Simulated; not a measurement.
# The substitutional impurity Na_B in BP (F-43m) at charge −2, part 2 of 2

One charge state (−2) of a substitutional impurity in BP (F-43m), run in a cell of 54 host atoms with 1 B taken out and 1 Na put in.

Plane-wave PAW DFT, r2SCAN; relaxation and single points of a defect supercell at fixed charge in a uniform background.

So far: Set-up; Geometry, r2SCAN.

**3. Levels and charges at this geometry**

Level of this step: plane-wave PAW DFT, r2SCAN; single point of a charged defect supercell on the structure relaxed with r2SCAN; PAW set soft_1.

This run also reports how far each state near the gap is spread, and the spin density at the nuclei.

qm2_M2.point/input.yaml

```yaml
crystal:
  checkpoint: "../qm2_M2.relax.run"
  host: checkpoint
total_charge: -2
basis:
  ecutwfc: 500
  xc_grid: 2
hamiltonian:
  xc: r2scan
  pseudopotentials: { kind: paw, paw: { folder: soft_1 } }
kpoints:
  mp_grid: { grid: [2, 2, 2], shift: [0.5, 0.5, 0.5] }
magnetization:
  spin_polarized: true
  initial_magnetization: 2
  spin_locking: { lock_magnetization: hard }
scf:
  occupations: { method: fixed }
  max_iter: 60
output:
  forces: true
  eigenvalues: true
  charged_corrections:
    epsilon: 9.31
    static_epsilon: 9.42
    defect_position: [0.666667, 0.333333, 0.666667]
  eigenstates: { localisation: true }
  populations: true
  efg: {}
checkpoint:
  read: "../qm2_M2.relax.run"
  write: "../qm2_M2.point.run"
  compress: false
  write_wavefunctions: false
  write_every: 100000
```

Launch:

```
> dft run input.yaml --threads 4 --pin off --max-ram 7536MiB --backend cpu --events-out ev --progress --plain --runs-dir out
```

Numbers of over 12 decimals in the logs are rounded to 6 here.

What it wrote:

```text
[...]
crystal.checkpoint: the structure is that of <dir>, a `relax` run, at its step 11: its result, under r2scan at a charge of -2 e; 54 atoms read, 0 with a starting moment; crystal.structure_sha256 for this input is
[...]
Crystal: 54 atoms, lattice volume = 630.129 Å³
Basis set: ecut = 500 eV, 16049 PW (Γ), exchange–correlation on 144×144×144 points (8 copies of the dense FFT grid, shifted against one another)
Bands: 167, of which v1, the nominal top of the filled ones, is band 112 counted from 1 (111 counted from 0)
Symmetry: 1 space group operations
[...]
k-points: 4 of 8 (time reversal used)
[...]
Stability of the state it starts from, as read at its close in the collinear treatment: not read, because the mixer in use, unlike msr1, does not test its closes by its own steps (another_mixer); its run was given moments
Starting moments: Σ|m| = 2 μB on 54 of 54 sites; this step starts from the density that it was given
[...]
SCF iter   1: F=—  HF=-26054.852303 eV  |F-HF|=—  |Δ(HF+E_count)|=         —  Δρ=3.41e-7 (↑3.40e-7 ↓3.41e-7)  dr2=2.35e-9  dr2_τ=3.27e-11  dr2_m=6.21e-12  M=2.000 μB ∫|m|=2.029 μB  β_m=1.20  ethr=3.33e-12  ⟨swp⟩=3.2  Hψ=3146  notcnv=0
[...]
SCF iter   2: F=-26054.852303 eV  HF=-26054.852303 eV  |F-HF|=5.46e-10  |Δ(HF+E_count)|=  4.73e-10  Δρ=2.60e-7 (↑2.60e-7 ↓2.57e-7)  dr2=1.34e-9  dr2_τ=1.75e-11  dr2_m=1.29e-12  M=2.000 μB ∫|m|=2.029 μB  ethr=1.05e-12  ⟨swp⟩=2.0  Hψ=2255  notcnv=0
SCF 1 converged in 2 iterations: F = -26054.852303 eV  dr2 = 1.34e-9
[...]
this state was not tested for a lower state beside it, because the mixer in use, unlike msr1, does not test its closes by its own steps (another_mixer; see scf.mixing.algorithm and scf.lower_state_search)
SCF converged after 2 iterations
Magnetization: 2.0000 μB (113.0000 up, 111.0000 down)
Absolute magnetization: 2.0304 μB (∫|ρ↑−ρ↓|, with the PAW one-centre terms)
[...]
Per-site moments (μB) at R_I (Å): [(0.00744286, 0.809065), (0.019988, 0.799591), (0.00710162, 0.809067), [... 51 left out ...]
Free energy (F): -26054.852303 eV
[...]
Internal energy: -26054.852303 eV  (E = F + TS)
E sigma→0 (E₀):  -26054.852303 eV
Fermi energy:    10.580267 (↑ 11.103321, ↓ 9.873613) eV
[...]
--- Forces (eV/Å), atoms counted from 1 ---
  atom   1  B      0.00028733     0.00166715     0.00134190
  atom   2  P     -0.00174568    -0.00201793    -0.00093906
  [... 2 atoms left out ...]
  atom   5  B     -0.00034868    -0.00190089    -0.00258225
  [... 16 atoms left out ...]
  atom  22  P     -0.00142862     0.00027631     0.00141138
  [... 1 atom left out ...]
  atom  24  P      0.00199869     0.00158163     0.00274143
  [... 3 atoms left out ...]
  atom  28  P      0.00149978     0.00262080     0.00447847
  atom  29  B      0.00044020     0.00245231     0.00014019
  [... 5 atoms left out ...]
  atom  35  B     -0.00081059     0.00266640    -0.00397614
  [... 4 atoms left out ...]
  atom  40  P      0.00510370    -0.00118559     0.00290155
  atom  41  B      0.00238377     0.00174231     0.00117559
  [... 3 atoms left out ...]
  atom  45  B      0.00171198     0.00327804    -0.00257761
  [... 1 atom left out ...]
  atom  47  Na    -0.00098628    -0.00269883    -0.00615957
  [... 7 atoms left out ...]
  max |Σ_I F_I| component: 6.03e-3 eV/Å
--- PAW observables at the nuclei: V_zz in 10²¹ V/m², potentials from the cell's mean, atoms counted from 1 ---
  [... 8 lines on atoms farther from the defect left out ...]
  atom   5  B  V_zz =    +0.084487   η = 0.8835   by run symmetry: allowed
            electrostatic potential = -325.914826 V   contact ρ = 485.168321 e/Å³   contact ρ_s (e/Å³): all electrons +0.097728, valence +0.109169
  [... 32 lines on atoms farther from the defect left out ...]
  atom  22  P  V_zz =   -10.046271   η = 0.0532   by run symmetry: allowed
[...]
atom  24  P  V_zz =    -7.235271   η = 0.0074   by run symmetry: allowed
[...]
atom  28  P  V_zz =    -5.988427   η = 0.2036   by run symmetry: allowed
[...]
atom  29  B  V_zz =    -0.306343   η = 0.8212   by run symmetry: allowed
[...]
atom  35  B  V_zz =    +0.087435   η = 0.8964   by run symmetry: allowed
[...]
atom  40  P  V_zz =    -5.920939   η = 0.2109   by run symmetry: allowed
[...]
atom  41  B  V_zz =    -0.307097   η = 0.8243   by run symmetry: allowed
[...]
atom  45  B  V_zz =    -0.386198   η = 0.8358   by run symmetry: allowed
[...]
atom  47  Na V_zz =    -1.268019   η = 0.5149   by run symmetry: allowed
[...]
--- Charged-cell corrections in eV (Makov–Payne, q = -2.000 e, ε = 9.310 of the electrons, 9.420 with the ions) ---
[...]
E_corr1          = +1.042146  (monopole, q²α_M/2εL)
  F Makov-Payne    = n/a  (the rows are of the electrons' constant alone; dft place-levels tells what screens the charge)
[...]
--- Band table (eV; the first three rows and the last of 8) ---
[...]
[... further k-points left out ...]
--- Löwdin populations: 54 sites ---
  site symbol       q [e]    m [muB]
     0      B      3.6696     0.0213
     1      P      4.2719     0.0313
  [... 2 atoms left out ...]
     4      B      3.6716     0.0345
  [... 16 atoms left out ...]
    21      P      4.8119     0.0441
  [... 1 atom left out ...]
    23      P      4.6746     0.1329
  [... 3 atoms left out ...]
    27      P      4.7009     0.2558
    28      B      3.6714     0.0315
  [... 5 atoms left out ...]
    34      B      3.6715     0.0354
  [... 4 atoms left out ...]
    39      P      4.6989     0.2602
    40      B      3.6714     0.0313
  [... 3 atoms left out ...]
    44      B      3.6921     0.0274
  [... 1 atom left out ...]
    46     Na      8.3127     0.0043
  [... 7 atoms left out ...]
  spilling = 0.009317 (of n_electrons = 224.000000)
```

Run time: 22 s. Hardware: 4 threads of Intel Xeon 6975P-C (Granite Rapids), shared host; peak memory 3.1 GiB; 86 s of CPU time.

From eigenstates.tsv, first k-point; energies on the run's zero. The participation number counts the atoms that a state is spread over, of 54; bands count from 0.

```tsv
spin	band	energy (eV)	occupation	participation	largest share on	share
down	105	7.945	1.00	46.7	P46	0.03
down	106	7.980	1.00	46.3	P22	0.04
down	107	8.653	1.00	43.0	B3	0.03
down	108	8.686	1.00	44.4	P24	0.04
down	109	9.483	1.00	12.2	P22	0.22
down	110	9.874	1.00	21.6	P24	0.10
down	111	10.254	0.00	11.5	P40	0.19
down	112	11.149	0.00	50.0	P28	0.03
down	113	11.151	0.00	48.6	P24	0.03
down	114	11.183	0.00	50.6	P18	0.04
down	115	11.408	0.00	43.9	P48	0.03
up	107	8.570	1.00	41.3	P28	0.04
up	108	8.641	1.00	43.0	P24	0.05
up	109	9.336	1.00	12.8	P22	0.20
up	110	9.625	1.00	21.1	P22	0.12
up	111	9.840	1.00	12.5	P40	0.18
up	112	11.043	1.00	50.0	P18	0.03
up	113	11.088	0.00	49.6	P24	0.03
up	114	11.118	0.00	50.0	P18	0.04
up	115	11.327	0.00	43.5	P30	0.03
up	116	11.416	0.00	42.8	B17	0.04
up	117	11.487	0.00	45.9	P48	0.04
```

Under r2SCAN at the first k-point of a 2×2×2 shifted mesh, the highest filled state is spin up, spread over 50 of 54 atoms, and the lowest empty one, 0.79 eV below it, is spin down, spread over 12 of 54 atoms.

Löwdin populations of the atoms near the centre, and their excess over far atoms of the same element, which can also hold differences between inequivalent host sites (the log counts sites from 0):

```tsv
atom	distance from the centre (Å)	electrons	excess
Na47	0.60	8.313	-
P22	2.04	4.812	0.510
P28	2.19	4.701	0.399
P40	2.20	4.699	0.397
P24	2.84	4.675	0.373
B45	3.19	3.692	0.028
B41	3.22	3.671	0.007
B29	3.22	3.671	0.007
```

The largest moments in the atoms' spheres: P40 0.08, P28 0.08, P24 0.05, P16 0.02, B35 0.02, B5 0.02 μB.

Contact couplings A = (2/3) μ0 ge μB gN μN ρs / (2S h), for each element's most abundant magnetic isotope:

```tsv
atom	isotope	distance from the centre (Å)	contact spin density (e/Å³)	A (MHz)
P24	31P	2.84	0.996	133.7
P40	31P	2.20	0.730	97.9
P28	31P	2.19	0.725	97.3
P34	31P	4.94	0.592	79.5
P4	31P	4.94	0.586	78.6
P20	31P	4.89	0.520	69.8
P42	31P	3.74	0.399	53.6
P30	31P	3.74	0.395	52.9
P2	31P	4.93	0.353	47.3
P32	31P	4.93	0.346	46.5
```

From the caveats of place-levels on the r2SCAN run of this state at a 2×2×2 shifted mesh, each cut to its opening words:

- charge −2 (2 μB): it parts from the run at its places by a charge that spreads by about 2.5 Å along one vector (1.4 Å or more is wide), by its potential at epsilon 9.31, taken [...]
- charge −2 (2 μB): its alignment with the host at atomic sites is doubtful: the mean over the far sites moves by +0.0760 eV from their farther parts to their nearer, more than [...]
- charge −2 (2 μB): its moments are held at its close (magnetization.spin_locking), by a field of 0.512 eV a Bohr magneton, and its energy and levels are of the state that this [...]
- charge −2 (2 μB): filled levels lie above empty ones at the fixed electron count
- charge −2 (2 μB): flagged: stability check not made

**4. What came out**

| Item | Value |
| --- | --- |
| charge | −2 |
| total moment | 2.00 μB, locked in the input |
| energy over the lowest state of this charge, uncorrected | 1.02 eV |
| energy gained in the first finished relaxation of this state as set up | 6.97 eV, from the randomly displaced start |
| largest displacement from the ideal sites | 0.87 Å |
| neighbours of Na47 | P 2.28, P 2.39, P 2.39, P 2.45, B 2.70, B 2.87, B 2.88 Å |
| move of Na47 off its site | 0.60 Å |
| highest filled state at the first k-point | spin up, spread over 50 of 54 atoms |
| lowest empty state at the first k-point | 0.79 eV below it, spin down, spread over 12 of 54 atoms |

At charge −2 the cell relaxes by 6.97 eV from its start (a figure that depends in part on that start) in its first finished relaxation; after the last one (r2SCAN) atoms stand up to 0.87 Å from the ideal sites; at the first k-point the highest filled state is spread over 50 of 54 atoms and the lowest empty one lies 0.79 eV below it. place-levels (r2SCAN) holds charge −2 at 0 μB (lowest) and 2 μB (0.95 eV over the lowest), and puts (−1/−2) at 1.46 eV (with band filling) above the valence top, with a gap of 1.41 eV. Another run of this charge, with another spin or start, lies 1.02 eV lower under r2SCAN at a 2×2×2 shifted mesh, so this is not the ground state. The energy fell by 6.970 eV from the randomly displaced start; against the sites as typed, P24 ends farthest off, by 0.87 Å, once the mean shift is taken out. Na47 ends 0.60 Å from where it was put, so the defect's name tells the start alone. Under r2SCAN the spin or a carrier reads as spread out; as far as it is, those hyperfine couplings shrink as the cell grows and aren't those of a centre alone. Limits: r2SCAN makes the gap too small and tends to spread out bound carriers.

[Logs are printed without paths, hosts, clocks, repeated set-up lines and the standing remarks that a program may print on its own settings, such as how far it seeks lower states.]

[Hosts, paths, dates, database ids (printed as entryN), source tags and the programs' standing remarks are cut or masked in the printed files.]

[A defect's name tells the site on which it was built; relaxed atoms can leave that site.]

[For some hosts the program warned that the k-mesh of the response run may be too coarse for force constants and the static dielectric constant; such warnings are not shown here.]
